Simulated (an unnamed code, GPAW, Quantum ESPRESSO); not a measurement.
# ZrO2: valence-band photoemission, part 5 of 8

Aim: the valence spectrum of ZrO2 from He I to hard X-rays, and which orbitals make each feature.

unnamed code, Quantum ESPRESSO 7.5 and GPAW 26.7.0; DFT, LDA, plane-wave PAW, default files, scalar-relativistic (the session's first sound run).

So far. Step 3 (With PBEsol): At this level the gap is 3.32 eV on the path. Step 4 (Quantum ESPRESSO: self-consistent run): At this level the gap is 3.28 eV on the k-mesh of the self-consistent run, which can miss the band edges.

The database entry behind the starting cell differs from later determinations by our own check (about 0.5 % short), so it need not match the best structure at ambient conditions.

## Step 6: Projected DOS and spectra

Level of this step: DFT, LDA, plane waves, ultrasoft GBRV pseudopotentials, scalar-relativistic (Quantum ESPRESSO).

projwfc.x splits the states by atom and shell, which the spectra need, since each shell has its own cross section.

projwfc.in

```
&projwfc
  prefix = 'pes'
  outdir = './tmp'
  filpdos = 'pes'
  ngauss = 0
  degauss = 0.00735
  DeltaE = 0.05
  Emin = -16.95
  Emax = 25.05
/
```

On the command line:

```sh
OMP_NUM_THREADS=1 mpirun -n 2 projwfc.x -nk 2 -in projwfc.in > projwfc.out
```

Log:

```text
[banner, memory and clock lines left out]
Program PROJWFC v.7.5 starts

          URL

     ./tmp/pes.save/

     IMPORTANT: XC functional enforced from input :
     Exchange-correlation= PZ
                           (   1   1   0   0   0   0   0)
     Any further DFT definition will be discarded
     Please, verify this is what you really want

     G-vector sticks info

     Check: negative core charge=   -0.000004

     negative rho (up, down):  6.490E-02 0.000E+00

     Gaussian broadening (read from input): ngauss,degauss=   0    0.007350

     Calling projwave ....

  Problem Sizes
  natomwfc =           21
  nbnd     =           22
  nkstot   =          104
  npwx     =          960
  nkb      =           44

     Atomic states used for projection
     (read from pseudopotential files):

     state #   1: atom   1 (Zr ), wfc  1 (l=0 m= 1)
     state #   2: atom   1 (Zr ), wfc  2 (l=1 m= 1)
     state #   3: atom   1 (Zr ), wfc  2 (l=1 m= 2)
     state #   4: atom   1 (Zr ), wfc  2 (l=1 m= 3)
     state #   5: atom   1 (Zr ), wfc  3 (l=2 m= 1)
     state #   6: atom   1 (Zr ), wfc  3 (l=2 m= 2)
     state #   7: atom   1 (Zr ), wfc  3 (l=2 m= 3)
     state #   8: atom   1 (Zr ), wfc  3 (l=2 m= 4)
     state #   9: atom   1 (Zr ), wfc  3 (l=2 m= 5)
     state #  10: atom   1 (Zr ), wfc  4 (l=0 m= 1)
     state #  11: atom   1 (Zr ), wfc  5 (l=1 m= 1)
     state #  12: atom   1 (Zr ), wfc  5 (l=1 m= 2)
     state #  13: atom   1 (Zr ), wfc  5 (l=1 m= 3)
     state #  14: atom   2 (O  ), wfc  1 (l=0 m= 1)
     state #  15: atom   2 (O  ), wfc  2 (l=1 m= 1)
     state #  16: atom   2 (O  ), wfc  2 (l=1 m= 2)
     state #  17: atom   2 (O  ), wfc  2 (l=1 m= 3)
     state #  18: atom   3 (O  ), wfc  1 (l=0 m= 1)
     state #  19: atom   3 (O  ), wfc  2 (l=1 m= 1)
     state #  20: atom   3 (O  ), wfc  2 (l=1 m= 2)
     state #  21: atom   3 (O  ), wfc  2 (l=1 m= 3)

 k =   0.0000000000  0.0000000000  0.0000000000
==== e(   1) =   -35.74179 eV ====
     psi = 0.950*[#   1]+0.047*[#  10]+0.002*[#  14]+0.002*[#  18]
    |psi|^2 = 1.000
==== e(   2) =   -13.62633 eV ====
     psi = 0.323*[#   2]+0.323*[#   3]+0.323*[#   4]+0.007*[#  11]+0.007*[#  12]
          +0.007*[#  13]+0.001*[#  15]+0.001*[#  16]+0.001*[#  17]+0.001*[#  19]
          +0.001*[#  20]+0.001*[#  21]
    |psi|^2 = 1.000
==== e(   3) =   -13.62633 eV ====
     psi = 0.323*[#   2]+0.323*[#   3]+0.323*[#   4]+0.007*[#  11]+0.007*[#  12]
          +0.007*[#  13]+0.001*[#  15]+0.001*[#  16]+0.001*[#  17]+0.001*[#  19]
          +0.001*[#  20]+0.001*[#  21]
    |psi|^2 = 1.000
==== e(   4) =   -13.62633 eV ====
     psi = 0.323*[#   2]+0.323*[#   3]+0.323*[#   4]+0.007*[#  11]+0.007*[#  12]
          +0.007*[#  13]+0.001*[#  15]+0.001*[#  16]+0.001*[#  17]+0.001*[#  19]
          +0.001*[#  20]+0.001*[#  21]
    |psi|^2 = 1.000
==== e(   5) =    -5.89418 eV ====
     psi = 0.374*[#  10]+0.296*[#  14]+0.296*[#  18]+0.033*[#   1]
    |psi|^2 = 0.999
==== e(   6) =    -3.16113 eV ====
     psi = 0.498*[#  14]+0.498*[#  18]
    |psi|^2 = 0.996
==== e(   7) =     6.72804 eV ====
     psi = 0.120*[#   6]+0.120*[#   7]+0.120*[#   9]+0.107*[#  15]+0.107*[#  16]
          +0.107*[#  17]+0.107*[#  19]+0.107*[#  20]+0.107*[#  21]
    |psi|^2 = 1.000
==== e(   8) =     6.72804 eV ====
     psi = 0.120*[#   6]+0.120*[#   7]+0.120*[#   9]+0.107*[#  15]+0.107*[#  16]
          +0.107*[#  17]+0.107*[#  19]+0.107*[#  20]+0.107*[#  21]
    |psi|^2 = 1.000
==== e(   9) =     6.72804 eV ====
     psi = 0.120*[#   6]+0.120*[#   7]+0.120*[#   9]+0.107*[#  15]+0.107*[#  16]
          +0.107*[#  17]+0.107*[#  19]+0.107*[#  20]+0.107*[#  21]
    |psi|^2 = 1.000
==== e(  10) =    11.53384 eV ====
     psi = 0.163*[#  15]+0.163*[#  16]+0.163*[#  17]+0.163*[#  19]+0.163*[#  20]
          +0.163*[#  21]+0.003*[#   2]+0.003*[#   3]+0.003*[#   4]
    |psi|^2 = 0.989
==== e(  11) =    11.53384 eV ====
     psi = 0.163*[#  15]+0.163*[#  16]+0.163*[#  17]+0.163*[#  19]+0.163*[#  20]
          +0.163*[#  21]+0.003*[#   2]+0.003*[#   3]+0.003*[#   4]
    |psi|^2 = 0.989
==== e(  12) =    11.53384 eV ====
     psi = 0.163*[#  15]+0.163*[#  16]+0.163*[#  17]+0.163*[#  19]+0.163*[#  20]
          +0.163*[#  21]+0.003*[#   2]+0.003*[#   3]+0.003*[#   4]
    |psi|^2 = 0.989
==== e(  13) =    15.36481 eV ====
     psi = 0.497*[#   5]+0.497*[#   8]
    |psi|^2 = 0.995
==== e(  14) =    15.36481 eV ====
     psi = 0.497*[#   5]+0.497*[#   8]
    |psi|^2 = 0.995
==== e(  15) =    18.55465 eV ====
     psi = 0.560*[#  10]+0.191*[#  14]+0.191*[#  18]+0.017*[#   1]
    |psi|^2 = 0.958
==== e(  16) =    21.63100 eV ====
     psi = 0.209*[#   6]+0.209*[#   7]+0.209*[#   9]+0.059*[#  15]+0.059*[#  16]
          +0.059*[#  17]+0.059*[#  19]+0.059*[#  20]+0.059*[#  21]
    |psi|^2 = 0.979
[...]
psi = 0.209*[#   6]+0.209*[#   7]+0.209*[#   9]+0.059*[#  15]+0.059*[#  16]
          +0.059*[#  17]+0.059*[#  19]+0.059*[#  20]+0.059*[#  21]
[...]
psi = 0.209*[#   6]+0.209*[#   7]+0.209*[#   9]+0.059*[#  15]+0.059*[#  16]
          +0.059*[#  17]+0.059*[#  19]+0.059*[#  20]+0.059*[#  21]
[...]
psi = 0.301*[#  11]+0.301*[#  12]+0.301*[#  13]+0.006*[#   2]+0.006*[#   3]
          +0.006*[#   4]
[...]
psi = 0.301*[#  11]+0.301*[#  12]+0.301*[#  13]+0.006*[#   2]+0.006*[#   3]
          +0.006*[#   4]
[...]
psi = 0.301*[#  11]+0.301*[#  12]+0.301*[#  13]+0.006*[#   2]+0.006*[#   3]
          +0.006*[#   4]
[...]
psi = 0.015*[#  10]+0.010*[#  14]+0.010*[#  18]
[...]
k =   0.0505076272  0.0505076272 -0.0505076272
[...]
psi = 0.931*[#   1]+0.030*[#  10]+0.012*[#  11]+0.012*[#  12]+0.012*[#  13]
          +0.001*[#  14]+0.001*[#  18]
[...]
+0.004*[#  12]+0.004*[#  13]+0.002*[#  14]+0.002*[#  18]+0.001*[#  15]
          +0.001*[#  16]+0.001*[#  17]+0.001*[#  19]+0.001*[#  20]+0.001*[#  21]

[...]
+0.007*[#  13]+0.001*[#  15]+0.001*[#  16]+0.001*[#  17]+0.001*[#  19]
          +0.001*[#  20]+0.001*[#  21]
[...]
+0.007*[#  13]+0.001*[#  15]+0.001*[#  16]+0.001*[#  17]+0.001*[#  19]
          +0.001*[#  20]+0.001*[#  21]
[...]
+0.013*[#  12]+0.013*[#  13]+0.002*[#   2]+0.002*[#   3]+0.002*[#   4]

[...]
+0.107*[#  17]+0.107*[#  19]+0.107*[#  20]+0.107*[#  21]
[...]
+0.107*[#  17]+0.107*[#  19]+0.107*[#  20]+0.107*[#  21]
[...]
+0.108*[#  17]+0.108*[#  19]+0.108*[#  20]+0.108*[#  21]+0.004*[#  14]
          +0.004*[#  18]
[...]
+0.003*[#  20]+0.003*[#  21]+0.001*[#  14]+0.001*[#  18]
[...]
+0.001*[#  13]
[...]
k =   0.1010152545  0.1010152545 -0.1010152545
[...]
+0.002*[#  20]+0.002*[#  21]
[...]
+0.002*[#  20]+0.002*[#  21]
[...]
+0.002*[#  20]+0.002*[#  21]
[...]
+0.108*[#  17]+0.108*[#  19]+0.108*[#  20]+0.108*[#  21]
[...]
+0.108*[#  17]+0.108*[#  19]+0.108*[#  20]+0.108*[#  21]
[...]
+0.001*[#   3]+0.001*[#   4]
[...]
+0.002*[#   4]
[...]
+0.003*[#   4]
[...]
+0.003*[#   4]
[...]
+0.013*[#  19]+0.013*[#  20]+0.013*[#  21]
[...]
+0.013*[#  19]+0.013*[#  20]+0.013*[#  21]
[...]
+0.011*[#  21]
[...]
+0.007*[#  12]+0.007*[#  13]
[...]
+0.007*[#  12]+0.007*[#  13]
[...]
+0.005*[#  18]+0.003*[#   2]+0.003*[#   3]+0.003*[#   4]
[...]
k =   0.1515228817  0.1515228817 -0.1515228817
[...]
psi = 0.875*[#   1]+0.040*[#  11]+0.040*[#  12]+0.040*[#  13]
[...]
+0.002*[#  20]+0.002*[#  21]
[...]
+0.002*[#  20]+0.002*[#  21]
[...]
+0.005*[#   6]+0.005*[#   7]+0.005*[#   9]
[...]
+0.002*[#  13]
[...]
+0.004*[#   8]+0.001*[#  11]+0.001*[#  12]+0.001*[#  13]
[...]
+0.001*[#   4]
[...]
+0.004*[#   9]
[...]
+0.004*[#   9]
[...]
+0.016*[#  21]
[...]
psi = 0.022*[#  11]+0.022*[#  12]+0.022*[#  13]
[...]
k =   0.2020305089  0.2020305089 -0.2020305089
[...]
+0.013*[#   2]+0.013*[#   3]+0.013*[#   4]
[...]
+0.008*[#   4]+0.001*[#  10]+0.001*[#   1]
[...]
+0.005*[#  11]+0.005*[#  12]+0.005*[#  13]
[...]
k =   0.2525381361  0.2525381361 -0.2525381361
[...]
+0.015*[#   9]+0.002*[#  10]+0.002*[#   1]
[...]
+0.004*[#  11]+0.004*[#  12]+0.004*[#  13]
[...]
k =   0.3030457634  0.3030457634 -0.3030457634
[...]
+0.002*[#   6]+0.002*[#   7]+0.002*[#   9]
[...]
k =  -0.3535533906 -0.3535533906  0.3535533906
[...]
+0.001*[#  19]+0.001*[#  20]+0.001*[#  21]
[...]
+0.031*[#   2]+0.031*[#   3]+0.031*[#   4]
[...]
+0.001*[#   6]+0.001*[#   7]+0.001*[#   9]
[...]
psi = 0.004*[#   6]+0.004*[#   7]+0.004*[#   9]
[...]
k =   0.1010152545 -0.0000000000  0.0000000000
[...]
psi = 0.497*[#   5]+0.497*[#   8]
[...]
k =   0.1515228817  0.0505076272 -0.0505076272
[...]
k =   0.2020305089  0.1010152545 -0.1010152545
[...]
psi = 0.877*[#   1]+0.039*[#  11]+0.039*[#  12]+0.039*[#  13]
[...]
k =   0.2525381361  0.1515228817 -0.1515228817
[...]
k =   0.3030457634  0.2020305089 -0.2020305089
[...]
k =   0.3535533906  0.2525381361 -0.2525381361
[...]
k =  -0.3030457634 -0.4040610178  0.4040610178
[...]
k =  -0.2525381361 -0.3535533906  0.3535533906
[...]
k =  -0.2020305089 -0.3030457634  0.3030457634
[...]
[... cut ...]
[...]
k =  -0.2020305089 -0.4040610178  0.6060915267
[...]
+0.003*[#  21]+0.001*[#   6]+0.001*[#   7]+0.001*[#   9]
[...]
+0.021*[#   4]+0.002*[#  10]
[...]
+0.002*[#   3]+0.002*[#   4]
[...]
+0.011*[#   9]+0.008*[#  10]+0.001*[#  14]+0.001*[#  18]
[...]
+0.015*[#  13]+0.001*[#   1]
[...]
+0.002*[#  18]
[...]
+0.004*[#   5]+0.004*[#   8]+0.002*[#  10]
[...]
+0.016*[#  20]+0.016*[#  21]+0.010*[#   1]
[...]
+0.005*[#   4]+0.002*[#   6]+0.002*[#   7]+0.002*[#   9]
[...]
+0.004*[#  18]
[...]
+0.002*[#  21]
[...]
k =  -0.1515228817 -0.3535533906  0.5555838995
[...]
+0.004*[#  21]+0.002*[#   6]+0.002*[#   7]+0.002*[#   9]
[...]
+0.003*[#   7]+0.003*[#   9]
[...]
+0.005*[#  20]+0.005*[#  21]
[...]
+0.011*[#   3]+0.011*[#   4]+0.004*[#   1]
[...]
+0.023*[#   4]
[...]
+0.009*[#   3]+0.009*[#   4]
[...]
+0.001*[#   2]+0.001*[#   3]+0.001*[#   4]
[...]
+0.002*[#   1]+0.001*[#  14]+0.001*[#  18]
[...]
+0.004*[#   3]+0.004*[#   4]
[...]
+0.002*[#   2]+0.002*[#   3]+0.002*[#   4]
[...]
+0.001*[#   3]+0.001*[#   4]
[...]
+0.002*[#  13]
[...]
+0.010*[#  21]+0.006*[#  10]+0.003*[#  14]+0.003*[#  18]
[...]
+0.001*[#   2]+0.001*[#   3]+0.001*[#   4]
    |psi|^2 = 0.989
==== e(  16) =    19.32504 eV ====
     psi = 0.190*[#   6]+0.190*[#   7]+0.190*[#   9]+0.049*[#  14]+0.049*[#  18]
[...]
+0.014*[#  13]
    |psi|^2 = 0.969
==== e(  17) =    20.03746 eV ====
     psi = 0.227*[#   6]+0.227*[#   7]+0.227*[#   9]+0.046*[#  15]+0.046*[#  16]
          +0.046*[#  17]+0.046*[#  19]+0.046*[#  20]+0.046*[#  21]+0.010*[#   5]
          +0.010*[#   8]+0.002*[#  11]+0.002*[#  12]+0.002*[#  13]
    |psi|^2 = 0.987
==== e(  18) =    22.91629 eV ====
     psi = 0.192*[#  11]+0.192*[#  12]+0.192*[#  13]+0.026*[#   6]+0.026*[#   7]
          +0.026*[#   9]+0.019*[#  15]+0.019*[#  16]+0.019*[#  17]+0.019*[#  19]
          +0.019*[#  20]+0.019*[#  21]+0.018*[#  14]+0.018*[#  18]+0.005*[#   5]
          +0.005*[#   8]
    |psi|^2 = 0.810
==== e(  19) =    26.72022 eV ====
     psi = 0.527*[#  10]+0.087*[#  11]+0.087*[#  12]+0.087*[#  13]+0.027*[#  14]
          +0.027*[#  18]+0.018*[#  15]+0.018*[#  16]+0.018*[#  17]+0.018*[#  19]
          +0.018*[#  20]+0.018*[#  21]+0.007*[#   1]
    |psi|^2 = 0.961
==== e(  20) =    29.48074 eV ====
     psi = 0.160*[#  11]+0.160*[#  12]+0.160*[#  13]+0.008*[#  14]+0.008*[#  18]
          +0.005*[#  15]+0.005*[#  16]+0.005*[#  17]+0.005*[#  19]+0.005*[#  20]
          +0.005*[#  21]+0.004*[#   2]+0.004*[#   3]+0.004*[#   4]
    |psi|^2 = 0.537
==== e(  21) =    29.57990 eV ====
     psi = 0.262*[#  10]+0.163*[#  11]+0.163*[#  12]+0.163*[#  13]+0.032*[#   1]
          +0.006*[#  15]+0.006*[#  16]+0.006*[#  17]+0.006*[#  19]+0.006*[#  20]
          +0.006*[#  21]+0.004*[#   2]+0.004*[#   3]+0.004*[#   4]+0.003*[#  14]
          +0.003*[#  18]+0.002*[#   6]+0.002*[#   7]+0.002*[#   9]
    |psi|^2 = 0.845
==== e(  22) =    31.66040 eV ====
     psi = 0.026*[#  11]+0.026*[#  12]+0.026*[#  13]+0.002*[#  15]+0.002*[#  16]
          +0.002*[#  17]+0.002*[#  19]+0.002*[#  20]+0.002*[#  21]+0.002*[#  14]
          +0.002*[#  18]
    |psi|^2 = 0.095

 k =  -0.2020305089 -0.5050762723  0.7071067812
==== e(   1) =   -35.68349 eV ====
     psi = 0.905*[#   1]+0.020*[#  10]+0.019*[#  11]+0.019*[#  12]+0.019*[#  13]
          +0.003*[#  15]+0.003*[#  16]+0.003*[#  17]+0.003*[#
```

This step gave:

```yaml
gap_from_the_dos_mesh: 3.284 eV
share_of_occupied_states_in_no_projected_shell: 0.002 of the occupied states in the window
```

Simulated valence spectra by photon energy, shown to 13 eV, since a deeper line would dwarf them at some energies; the 100 % can be that line's tail at the edge; this run's widths, added to any smearing of the DOS itself: Gaussian 0.6 eV, Lorentzian 0.2 eV plus 0.05 an eV of depth. Intensity against binding energy, zero at the valence-band maximum; values in % of the maximum within 13 eV:

```csv
binding energy (eV),21.2 eV,40.8 eV,400 eV,1486.7 eV,8047.8 eV
-1,2.45,2.50,3.05,3.45,6.82
0,18.2,19.2,17.7,11.0,12.5
1,96.6,97.7,95.3,62.2,54.7
2,72.3,70.5,77.1,60.3,67.4
3,60.9,57.8,68.1,59.5,85.1
4,81.5,70.8,91.5,85.9,99.6
5,69.5,55.2,80.9,83.1,80.0
6,13.1,10.7,16.5,19.0,29.1
7,2.93,2.64,4.91,7.40,15.5
8,1.41,1.43,3.52,6.43,15.6
9,0.865,1.03,3.37,6.82,17.5
10,0.592,0.861,3.75,7.92,20.7
11,0.433,0.827,4.66,9.87,25.7
12,-,0.908,6.45,13.3,34.1
```

Maxima picked by a test of local sharpness, so broad peaks and shoulders can be missing; peaks within 0.45 eV of a curve's cut are left out. Valence peaks, by row:

```csv
photon energy (eV),binding energy (eV),height (% of the maximum within 13 eV),main shell,its share (%)
21.2,4.531,87.1,O 2p,61.93
21.2,1.181,100,O 2p,85.44
40.8,25.98,65.58,Zr 4p,96.11
40.8,16.13,18.93,O 2s,80.28
40.8,4.231,71.23,O 2p,86.65
40.8,1.131,100,O 2p,95.19
400,25.98,306.8,Zr 4p,96.69
400,16.13,232.7,O 2s,92.2
400,4.531,99.9,Zr 4d,49.66
400,1.231,100,O 2p,72.16
1487,25.98,1352,Zr 4p,98.83
1487,16.13,394.8,O 2s,90.49
1487,4.581,100,Zr 4d,73.35
1487,1.331,69.29,Zr 4d,47.62
8048,25.98,4549,Zr 4p,99.19
8048,16.13,866.5,O 2s,90.43
8048,3.881,100,Zr 5s,38.65
```

Spectra as before, but with a recipe of its own (widths, and in some runs the light), which changes peak heights and what is resolved: Gaussian 0.6 eV, Lorentzian 0.2 eV plus 0.05 times the binding energy, linear light, analyser at 0°, Fermi edge at 77 K; some photon energies differ too.

(Continued in part 6 of 8.)

[Logs are printed without paths, hosts, clocks, repeated set-up lines and the standing remarks that a program may print on its own settings, such as how far it seeks lower states.]

[Hosts, paths, dates, database ids (printed as entryN), source tags and the programs' standing remarks are cut or masked in the printed files.]

[Maps of the electrostatic potential energy from the unnamed code leave out the sawtooth potential of an applied field or a dipole correction, so their vacuum need not be flat; work functions include it.]

[Peak lists hold at most the 14 tallest peaks of each spectrum; further lines can be left out.]
